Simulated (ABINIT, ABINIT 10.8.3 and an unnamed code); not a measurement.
# Excitons of NaCoO2 (P6_3/mmc): kernels and approximations

Wanted: excitons and ε₂ of NaCoO2 (P6_3/mmc), with cost.

Program: ABINIT 10.8.3 and the unnamed code. Level of theory: LDA and many-body steps on it, plane waves. Results are calculated unless marked as measured.

### Step 1. The starting structure

The structure is hexagonal, space group P6_3/mmc (No. 194). Conventional cell: a = 2.877 Å, b = 2.877 Å, c = 10.390 Å, α = 90.00°, β = 90.00°, γ = 120.00°. Nearest to Na lie 6 O at 2.31 Å. Nearest to Co lie 6 O at 1.93 Å. Nearest to O lie 3 Co at 1.93 Å and 3 Na at 2.31 Å. Farther neighbours and most contacts between anions are not listed.

The cell and positions are those that the Materials Project relaxed with its own functionals (PBE, PBE+U or r2SCAN), kept fixed.

### Step 2. Empty states on the mesh, 3×3×1 mesh, 97 bands

This step: ABINIT 10.8.3; DFT, LDA, plane waves, norm-conserving pseudopotentials.

The sums over transitions need many empty states on a uniform mesh; this step solves for them.

run.abi reads:

```
acell 3*1.0 Angstrom
rprim 
  2.877190663968 0.000000000007 0.000000000000
  -1.438595331990 2.491720206524 0.000000000000
  0.000000000000 0.000000000000 10.389859300000
ntypat 3
znucl 11 27 8
natom 8
typat 1 1 2 2 3 3 3 3
xred 
  0.666666666667 0.333333333333 0.250000000000
  0.333333333333 0.666666666667 0.750000000000
  -0.000000000000 -0.000000000000 0.500000000000
  -0.000000000000 -0.000000000000 0.000000000000
  0.333333333333 0.666666666667 0.404821040000
  0.666666666667 0.333333333333 0.595178960000
  0.666666666667 0.333333333333 0.904821040000
  0.333333333333 0.666666666667 0.095178960000
pp_dirpath "pseudos"
pseudos "Na.upf, Co.upf, O.upf"
ecut 42
ngkpt 3 3 1
nshiftk 1
shiftk 0 0 0
kptopt 1
chksymbreak 0
iscf -2
irdden 1
istwfk *1
nband 97
nbdbuf 8
tolwfr 1e-09
nstep 60
prtvol 0
indata_prefix "in"
outdata_prefix "out"
tmpdata_prefix "tmp"
```

Run with:

```sh
$ OMP_NUM_THREADS=1 mpirun -n 3 abinit run.abi > log
```

Numbers of over 12 decimals in the logs are rounded to 6 here.

Output:

```text
.Version 10.8.3 of ABINIT. v10.8.2 released Aug 2026.

 Symmetries : space group P6_3/m m c (#194); Bravais hP (primitive hexag.)
[... echo of the input left out ...]
== DATASET  1 ==================================================================
-   mpi_nproc: 3, omp_nthreads: 1 (-1 if OMP is not activated)

--- !DatasetInfo
iteration_state: {dtset: 1, }
dimensions: {natom: 8, nkpt: 3, mband: 97, nsppol: 1, nspinor: 1, nspden: 1, mpw: 6582, }
cutoff_energies: {ecut:  42.0, pawecutdg:  -1.0, }
[...]
1.32139    1.42232    1.42232    1.48988    1.48988    1.50023    1.54154    1.54154
   1.63446    1.63901    1.63901    1.65493    1.69757    1.70178    1.70178    1.76301
   1.76750
 prteigrs : prtvol=0 or 1, do not print more k-points.

== END DATASET(S) ==============================================================
================================================================================

 -outvars: echo values of variables after computation  --------
            nband          97
             nkpt           3
          spgroup         194
 [... the other variables as echoed above ...]

 Calculation completed.
```

The job ended after 27 s (3 MPI ranks of Intel Xeon Platinum 8488C (Sapphire Rapids), shared host; peak memory 0.3 GiB; 81 s of CPU time).

Numbers from this step:

```yaml
gap: 0.8289 eV
k_of_the_valence_top: 0, 0, 0
k_of_the_conduction_bottom: 0.3333, 0, 0
least_direct_gap: 0.9219 eV
k_points_computed: 3
lowest_point_of_the_top_converged_band_above_the_valence_top: 37.87 eV
```

On this mesh the gap is 0.829 eV.

The density comes from a self-consistent run that is not shown.

### Step 3. Screening, 3×3×1 mesh, 89 bands, screening to 98 eV

The RPA dielectric matrix is built and inverted for each q.

This step: RPA screening on LDA, plane waves, norm-conserving pseudopotentials.

Edit run.abi of step 2 so:

```diff
@@ -26,10 +26,11 @@
 chksymbreak 0
-iscf -2
-irdden 1
 istwfk *1
-nband 97
-nbdbuf 8
-tolwfr 1e-09
-nstep 60
-prtvol 0
+occopt 1
+irdwfk 1
+optdriver 3
+nband 89
+ecuteps 3.6
+inclvkb 2
+awtr 1
+symchi 1
 indata_prefix "in"
```

Run with:

```sh
$ OMP_NUM_THREADS=1 mpirun -n 4 abinit run.abi > log
```

Output:

```text
.Version 10.8.3 of ABINIT. v10.8.2 released Aug 2026.

 Symmetries : space group P6_3/m m c (#194); Bravais hP (primitive hexag.)
[... echo of the input left out ...]
== DATASET  1 ==================================================================
-   mpi_nproc: 4, omp_nthreads: 1 (-1 if OMP is not activated)

--- !DatasetInfo
iteration_state: {dtset: 1, }
dimensions: {natom: 8, nkpt: 3, mband: 89, nsppol: 1, nspinor: 1, nspden: 1, mpw: 6582, }
cutoff_energies: {ecut:  42.0, pawecutdg:  -1.0, }
[...]
--------------------------------------------------------------------------------
[... chi0 elements left out ...]
 For q-point:  0.000010 0.000020 0.000030
  dielectric constant =   9.3424
  dielectric constant without local fields =   9.8282

  Average fulfillment of the sum rule on Im[epsilon] for q-point    1 :     34.64  [%]
[... wings left out ...]
  q-point number  2        q = ( 0.333333, 0.000000, 0.000000) [r.l.u.]
--------------------------------------------------------------------------------
[... chi0 elements left out ...]
  Average fulfillment of the sum rule on Im[epsilon] for q-point    2 :     31.85  [%]

 [... 1 further q-points ...]
```

Run time: 24 s. Hardware: 4 MPI ranks; peak memory 1 GiB; 93 s of CPU time.

This step gave:

```yaml
eps_infinity_with_local_fields_on_this_mesh_along_the_program_s_q_direction: 9.342
the_same_without_local_fields: 9.828
plasma_frequency: 37.51 eV
plane_waves_in_the_screening_matrix: 167
```

Local fields lower ε∞ by 5 %. On a Γ-centred mesh this coarse the value itself is usually too large, while a short band sum pulls it down.

### Step 4. Self-energy, 3×3×1 mesh, 89 bands, screening to 98 eV

The self-energy is evaluated for the states that the input lists, and the levels follow from it, in one-shot runs by the linearised quasiparticle equation.

This step: G0W0 on LDA, plane waves, norm-conserving pseudopotentials.

Edit run.abi of step 3 so:

```diff
@@ -29,8 +29,17 @@
 irdwfk 1
-optdriver 3
+optdriver 4
 nband 89
+gwcalctyp 0
+ecutsigx 42
+symsigma 1
+nkptgw 2
+kptgw 
+  0.0000000000 0.0000000000 0.0000000000
+  0.3333333333 0.0000000000 0.0000000000
+bdgw 
+  37 40
+  37 40
 ecuteps 3.6
-inclvkb 2
-awtr 1
-symchi 1
+irdscr 1
+ppmodel 1
 indata_prefix "in"
```

Output:

```text
.Version 10.8.3 of ABINIT. v10.8.2 released Aug 2026.

 Symmetries : space group P6_3/m m c (#194); Bravais hP (primitive hexag.)
[... echo of the input left out ...]
== DATASET  1 ==================================================================
-   mpi_nproc: 4, omp_nthreads: 1 (-1 if OMP is not activated)

--- !DatasetInfo
iteration_state: {dtset: 1, }
dimensions: {natom: 8, nkpt: 3, mband: 89, nsppol: 1, nspinor: 1, nspden: 1, mpw: 6582, }
cutoff_energies: {ecut:  42.0, pawecutdg:  -1.0, }
[...]
Band     E0 <VxcDFT>   SigX SigC(E0)      Z dSigC/dE  Sig(E)    E-E0       E
[...]
39   7.285 -26.933 -20.826  -4.028   0.731  -0.369 -25.414   1.519   8.804
       40   7.677 -27.640 -21.766  -3.740   0.724  -0.381 -26.096   1.545   9.221

== END DATASET(S) ==============================================================
================================================================================

 -outvars: echo values of variables after computation  --------
           etotal      0.0000000000E+00
            nband          89
             nkpt           3
          spgroup         194
 [... the other variables as echoed above ...]

 Calculation completed.
```

Run time: 10 s. Hardware: 4 MPI ranks; peak memory 0.67 GiB.

Numbers from this step:

- G0W0 gap on the points computed: 1.945 eV
- starting gap on the mesh: 0.8289 eV
- k of the valence top: 0, 0, 0
- k of the conduction bottom: 0.3333, 0, 0
- least direct G0W0 gap on the computed points: 1.997 eV

The gap on the mesh goes from 0.83 eV to 1.95 eV, a correction of +1.12 eV.

The gap opens by 1.116 eV; the next steps shift the empty bands rigidly by 1.116 eV.

### Step 5. Excitons

Light makes an electron and a hole together. The Bethe-Salpeter equation adds their screened attraction and their exchange, in a window of bands around the gap.

This step: Bethe-Salpeter equation on LDA with a scissors shift, plane waves, norm-conserving pseudopotentials.

Edit run.abi of step 4 so:

```diff
@@ -29,17 +29,17 @@
 irdwfk 1
-optdriver 4
-nband 89
-gwcalctyp 0
-ecutsigx 42
-symsigma 1
-nkptgw 2
-kptgw 
-  0.0000000000 0.0000000000 0.0000000000
-  0.3333333333 0.0000000000 0.0000000000
-bdgw 
-  37 40
-  37 40
+optdriver 99
+bs_calctype 1
+mbpt_sciss 1.116 eV
+bs_loband 27
+nband 44
+bs_exchange_term 1
+bs_coulomb_term 11
+bs_coupling 0
+bs_algorithm 1
+bs_freq_mesh 0 8 0.05 eV
+zcut 0.15 eV
 ecuteps 3.6
+ecutwfn 21
+inclvkb 2
 irdscr 1
-ppmodel 1
 indata_prefix "in"
```

Output:

```text
.Version 10.8.3 of ABINIT. v10.8.2 released Aug 2026.

 Symmetries : space group P6_3/m m c (#194); Bravais hP (primitive hexag.)
[... echo of the input left out ...]
== DATASET  1 ==================================================================
-   mpi_nproc: 4, omp_nthreads: 1 (-1 if OMP is not activated)

--- !DatasetInfo
iteration_state: {dtset: 1, }
dimensions: {natom: 8, nkpt: 3, mband: 44, nsppol: 1, nspinor: 1, nspden: 1, mpw: 2310, }
cutoff_energies: {ecut:  21.0, pawecutdg:  -1.0, }
electrons: {nelect:   7.60000000E+01, charge:   0.00000000E+00, occopt:   1.00000000E+00, tsmear:   1.00000000E-02, }

 Exciton: Calculation of dielectric properties by solving the Bethe-Salpeter equation
 in frequency domain and reciprocal space on a transitions basis set.
 Based on a program developed by L. Reining, V. Olevano, F. Sottile,
 S. Albrecht, and G. Onida. Incorporated in ABINIT by M. Giantomassi.

.Using double precision arithmetic ; gwpc =  8

[... cell and pseudopotentials left out ...]
--------------------------------------------------------------------------------

 ==== K-mesh for the wavefunctions ====
 Number of points in the irreducible wedge :     3
[... list of points left out ...]
 Together with 24 symmetry operations and time-reversal symmetry
 yields     9 points in the full Brillouin Zone.

 ==== Q-mesh for the screening function ====
 Number of points in the irreducible wedge :     3
[... list of points left out ...]
 Together with 24 symmetry operations and time-reversal symmetry
 yields     9 points in the full Brillouin Zone.

 vcoul_init : cutoff-mode = AUXILIARY_FUNCTION
 q-points for optical limit:   1
     1)      0.000010    0.000020    0.000030
 setmesh: FFT mesh size selected  =    15x   15x   60
          total number of points  =        13500

 ==== Fundamental parameters for the solution of the Bethe-Salpeter equation: ====
 Algorithm: Direct diagonalization.
 Dimension of the v, W matrices,  npweps  = 167
 Cutoff for the wavefunctions,    npwwfn  = 2297
 Number of k-points in the IBZ,   nkibz   = 3
 Highest empty band included,     nband   = 44
 === Spin UP ===
 Number of resonant transitions          648
 Lowest occupied state                   27
 Highest occupied state                  38
 Lowest unoccupied state                 39
 Highest unoccupied state                44
 Minimum frequency [eV]           Emin    =   0.00
 Maximum frequency [eV]           Emax    =   8.00
 Frequency step [eV]              dE      =   0.05
 Lorentzian broadening [eV]       eta     =   0.15
 RPA L0 with KS energies and KS wavefunctions
 Scissors operator energy [eV] =          1.12
 Local fields effects (v term) included
 Excitonic effects (W term) included
 Full W_GG' included
 W is read from an external SCR file
 Resonant-only calculation (Hermitian case)

 Calculating epsilon_Macro(q-->0,w), along the following directions:
 q = (  0.749408  0.000000  0.000000) [r.l.u.]
 q = (  0.000000  0.749408  0.000000) [r.l.u.]
 q = (  0.000000  0.000000  3.124846) [r.l.u.]
 q = (  0.865342 -0.432671  0.000000) [r.l.u.]
 q = (  0.000000  0.749408  0.000000) [r.l.u.]
 q = (  0.000000  0.000000  3.124846) [r.l.u.]
 Number of electrons calculated from density =   75.7882; Expected =   76.0000
 average of density, n =  0.150774
 r_s =    1.1655
 omega_plasma =   37.4558 [eV]

. Writing resonant excitonic Hamiltonian on file out_BSR; file size=   0.00 [Gb].
 Direct diagonalization of the resonant excitonic Hamiltonian, Matrix size= 648
. Using LAPACK sequential version.
 Excitonic eigenvalues in eV up to n=   32
   0.72157   0.72473   0.74191   0.74509   0.79480   0.79742   1.26692   1.26930
   1.28243   1.29509   1.30921   1.31163   1.31761   1.32041   1.32336   1.34732
   1.34999   1.36037   1.45043   1.46659   1.51460   1.51714   1.52317   1.52519
   1.54048   1.55406   1.55522   1.55790   1.56495   1.56824   1.57422   1.57790

 First excitonic eigenvalue=    0.72 [eV]
 Last  excitonic eigenvalue=   15.70 [eV]

 GW  direct gap       2.04  0.00 [eV]
 EXC direct gap       0.72  0.00 [eV]
 EXC binding energy   1.32  0.00 [eV]

 Excitonic eigenvalues up to the GW energy gap [eV]
  1 (  0.72  0.00)
  2 (  0.72  0.00)
  3 (  0.74  0.00)
  4 (  0.75  0.00)
  5 (  0.79  0.00)
  6 (  0.80  0.00)
[...]
56 (  2.00  0.00)
 57 (  2.01  0.00)
 58 (  2.01  0.00)

 Macroscopic dielectric function:
 omega [eV] <KS_RPA_nlf>  <GW_RPA_nlf>  <BSE>
   0.0000   7.8665   0.0000   5.5280   0.0000   6.8534   0.0000
   0.0500   7.8726   0.0392   5.5291   0.0064   6.8565   0.0195
   0.1000   7.8909   0.0792   5.5322   0.0128   6.8659   0.0391
   0.1500   7.9218   0.1211   5.5375   0.0193   6.8818   0.0592
   0.2000   7.9659   0.1658   5.5449   0.0259   6.9041   0.0800
   0.2500   8.0240   0.2148   5.5546   0.0326   6.9333   0.1017
   0.3000   8.0973   0.2694   5.5664   0.0395   6.9696   0.1247
   0.3500   8.1874   0.3320   5.5805   0.0465   7.0134   0.1492
   0.4000   8.2962   0.4053   5.5970   0.0538   7.0652   0.1756
   0.4500   8.4262   0.4934   5.6159   0.0613   7.1257   0.2045

 Writing KS-RPA macroscopic dielectric function without local fields to file: out_RPA_NLF_MDF
 Writing GW-RPA macroscopic dielectric function without local fields to file: out_GW_NLF_MDF
 Writing EXC Macroscopic dielectric function to file: out_EXC_MDF

== END DATASET(S) ==============================================================
================================================================================

 -outvars: echo values of variables after computation  --------
           etotal      0.0000000000E+00
            nband          44
             nkpt           3
          spgroup         194
 [... the other variables as echoed above ...]

 Calculation completed.
```

Run time: 22 s. Hardware: 4 MPI ranks; peak memory 0.42 GiB; 87 s of CPU time.

Numbers from this step:

* direct gap of the transition levels: 2.038 eV
* transitions in the window: 648
* first strong exciton (over a fiftieth of the strongest listed): 1.295 eV
* lowest state: 0.7216 eV
* binding of the lowest state below the direct gap: 1.316 eV
* Coulomb term of one mesh cell: 0.5002 eV

The lowest state lies at 0.722 eV, 1.316 eV under the direct gap.

Lines within 3 meV are set at the lowest of them, and the highest group, which the list may cut short, is left out. Lines of the exciton spectrum (strongest = 100):

| position (eV) | lines merged | oscillator strength, relative |
| --- | --- | --- |
| 0.722 | 1 | 0.0 |
| 0.725 | 1 | 0.0 |
| 0.742 | 1 | 0.0 |
| 0.745 | 1 | 0.0 |
| 0.795 | 2 | 0.0 |
| 1.267 | 2 | 0.1 |
| 1.282 | 1 | 0.0 |
| 1.295 | 1 | 100 |
| 1.309 | 2 | 99 |
| 1.318 | 3 | 0.0 |

The ε₂ has structure finer than the step of the table below, so its rows give means over 0.25 eV, whole bins alone (the curve runs from 0 to 7.95 eV). Peaks (eV: height): BSE 1.550: 7.90, 2.200: 10.8, 4.200: 15.3, 6.700: 3.75; no electron-hole interaction 2.550: 7.67, 3.150: 8.91, 5.200: 11.2, 6.400: 9.02; Kohn-Sham, no shift 1.450: 7.57, 2.050: 8.85, 4.100: 11.3, 5.300: 8.99.

Mean over the three Cartesian directions of q; broadening 0.15 eV; transition window only. Limits: finite bands, cutoff and mesh; no spin polarisation; d states lean on the start; coarse k mesh. ε₂ against photon energy; means over each step:

| photon energy (eV) | BSE | no electron-hole interaction | Kohn-Sham, no shift |
| --- | --- | --- | --- |
| 0.25 | 0.103 | 0.0328 | 0.222 |
| 0.50 | 0.241 | 0.0696 | 0.642 |
| 0.75 | 0.493 | 0.116 | 2.21 |
| 1.00 | 1.20 | 0.182 | 3.96 |
| 1.25 | 3.71 | 0.294 | 4.86 |
| 1.50 | 6.80 | 0.529 | 6.52 |
| 1.75 | 4.91 | 1.29 | 4.83 |
| 2.00 | 6.30 | 3.74 | 7.51 |
| 2.25 | 8.65 | 3.86 | 4.11 |
| 2.50 | 3.02 | 6.68 | 1.46 |
| 2.75 | 1.43 | 5.22 | 0.885 |
| 3.00 | 0.967 | 6.05 | 0.716 |
| 3.25 | 0.828 | 6.66 | 0.863 |
| 3.50 | 1.04 | 2.20 | 1.59 |
| 3.75 | 1.98 | 1.10 | 3.14 |
| 4.00 | 6.63 | 0.770 | 8.64 |
| 4.25 | 12.5 | 0.772 | 9.43 |
| 4.50 | 6.10 | 1.15 | 7.16 |
| 4.75 | 6.06 | 2.30 | 5.09 |
| 5.00 | 2.78 | 5.50 | 5.29 |
| 5.25 | 2.27 | 10.4 | 7.95 |
| 5.50 | 2.70 | 8.27 | 8.18 |
| 5.75 | 2.84 | 5.41 | 4.97 |
| 6.00 | 1.39 | 5.44 | 3.91 |
| 6.25 | 1.34 | 6.31 | 2.32 |
| 6.50 | 2.81 | 8.63 | 1.34 |
| 6.75 | 3.34 | 6.49 | 0.937 |
| 7.00 | 2.01 | 4.35 | 0.592 |
| 7.25 | 1.03 | 3.06 | 0.605 |
| 7.50 | 0.598 | 1.72 | 0.729 |
| 7.75 | 0.436 | 1.08 | 0.397 |

### Step 6. Triplet (no exchange term)

Edit run.abi of step 5 so:

```diff
@@ -32,5 +32,5 @@
 mbpt_sciss 1.116 eV
-bs_loband 27
-nband 44
-bs_exchange_term 1
+bs_loband 28
+nband 43
+bs_exchange_term 0
 bs_coulomb_term 11
@@ -38,3 +38,3 @@
 bs_algorithm 1
-bs_freq_mesh 0 8 0.05 eV
+bs_freq_mesh 0 6 0.05 eV
 zcut 0.15 eV
```

Output:

```text
.Version 10.8.3 of ABINIT. v10.8.2 released Aug 2026.

 Symmetries : space group P6_3/m m c (#194); Bravais hP (primitive hexag.)
[... echo of the input left out ...]
== DATASET  1 ==================================================================
-   mpi_nproc: 4, omp_nthreads: 1 (-1 if OMP is not activated)

--- !DatasetInfo
iteration_state: {dtset: 1, }
dimensions: {natom: 8, nkpt: 3, mband: 43, nsppol: 1, nspinor: 1, nspden: 1, mpw: 2310, }
cutoff_energies: {ecut:  21.0, pawecutdg:  -1.0, }
electrons: {nelect:   7.60000000E+01, charge:   0.00000000E+00, occopt:   1.00000000E+00, tsmear:   1.00000000E-02, }

 Exciton: Calculation of dielectric properties by solving the Bethe-Salpeter equation
 in frequency domain and reciprocal space on a transitions basis set.
 Based on a program developed by L. Reining, V. Olevano, F. Sottile,
 S. Albrecht, and G. Onida. Incorporated in ABINIT by M. Giantomassi.

.Using double precision arithmetic ; gwpc =  8

[... cell and pseudopotentials left out ...]
--------------------------------------------------------------------------------

 ==== K-mesh for the wavefunctions ====
 Number of points in the irreducible wedge :     3
[... list of points left out ...]
 Together with 24 symmetry operations and time-reversal symmetry
 yields     9 points in the full Brillouin Zone.

 ==== Q-mesh for the screening function ====
 Number of points in the irreducible wedge :     3
[... list of points left out ...]
 Together with 24 symmetry operations and time-reversal symmetry
 yields     9 points in the full Brillouin Zone.

 vcoul_init : cutoff-mode = AUXILIARY_FUNCTION
 q-points for optical limit:   1
     1)      0.000010    0.000020    0.000030
 setmesh: FFT mesh size selected  =    15x   15x   60
[...]
average of density, n =  0.150774
 r_s =    1.1655
 omega_plasma =   37.4558 [eV]

. Writing resonant excitonic Hamiltonian on file out_BSR; file size=   0.00 [Gb].
 Direct diagonalization of the resonant excitonic Hamiltonian, Matrix size= 495
. Using LAPACK sequential version.
 Excitonic eigenvalues in eV up to n=   32
   0.71581   0.71892   0.73280   0.73596   0.78905   0.79232   1.01797   1.04259
   1.16692   1.17106   1.17766   1.18177   1.20430   1.24457   1.26725   1.26960
   1.30946   1.31185   1.40631   1.43087   1.50818   1.51082   1.51676   1.51892
   1.53220   1.54059   1.54830   1.55378   1.55429   1.55476   1.55520   1.55734

 First excitonic eigenvalue=    0.72 [eV]
 Last  excitonic eigenvalue=   12.44 [eV]

 GW  direct gap       2.04  0.00 [eV]
 EXC direct gap       0.72  0.00 [eV]
 EXC binding energy   1.32  0.00 [eV]

 Excitonic eigenvalues up to the GW energy gap [eV]
  1 (  0.72  0.00)
  2 (  0.72  0.00)
  3 (  0.73  0.00)
[...]
59 (  2.02  0.00)
 60 (  2.03  0.00)

 Macroscopic dielectric function:
 omega [eV] <KS_RPA_nlf>  <GW_RPA_nlf>  <BSE>
   0.0000   7.7717   0.0000   5.4449   0.0000   7.4013   0.0000
   0.0500   7.7778   0.0392   5.4460   0.0064   7.4052   0.0244
   0.1000   7.7960   0.0792   5.4491   0.0128   7.4170   0.0490
[...]
0.4000   8.2011   0.4051   5.5137   0.0537   7.6671   0.2242
   0.4500   8.3310   0.4932   5.5326   0.0612   7.7438   0.2627

 Writing KS-RPA macroscopic dielectric function without local fields to file: out_RPA_NLF_MDF
 Writing GW-RPA macroscopic dielectric function without local fields to file: out_GW_NLF_MDF
 Writing EXC Macroscopic dielectric function to file: out_EXC_MDF

== END DATASET(S) ==============================================================
================================================================================

 -outvars: echo values of variables after computation  --------
           etotal      0.0000000000E+00
            nband          43
             nkpt           3
          spgroup         194
 [... the other variables as echoed above ...]

 Calculation completed.
```

Elapsed: 14 s, on 4 MPI ranks; peak memory 0.42 GiB; 52 s of CPU time.

The lowest triplet lies at 0.716 eV; without spin-orbit coupling triplets are dark, so no spectrum is read.

[end of part 1 of 3]

[Paths, hosts, dates, memory and timing lines, banners, echoed tables and standing remarks are left out of the program output.]

[Logs are printed without paths, hosts, clocks, repeated set-up lines and the standing remarks that a program may print on its own settings, such as how far it seeks lower states.]

[Runs of the session that timed out or met a known fault of the program may be left out.]

[Hosts, paths, dates, database ids (printed as entryN), source tags and the programs' standing remarks are cut or masked in the printed files.]

[G0W0 gaps are taken among the corrected bands and points alone; a level outside them can change the order at an edge.]

[Where the unnamed code stands beside ABINIT at settings called matched, ABINIT's density can come from a denser mesh and the files from another edition; pairs whose starting gaps differed by over 0.03 eV were left out, so agreement reads better than it is.]
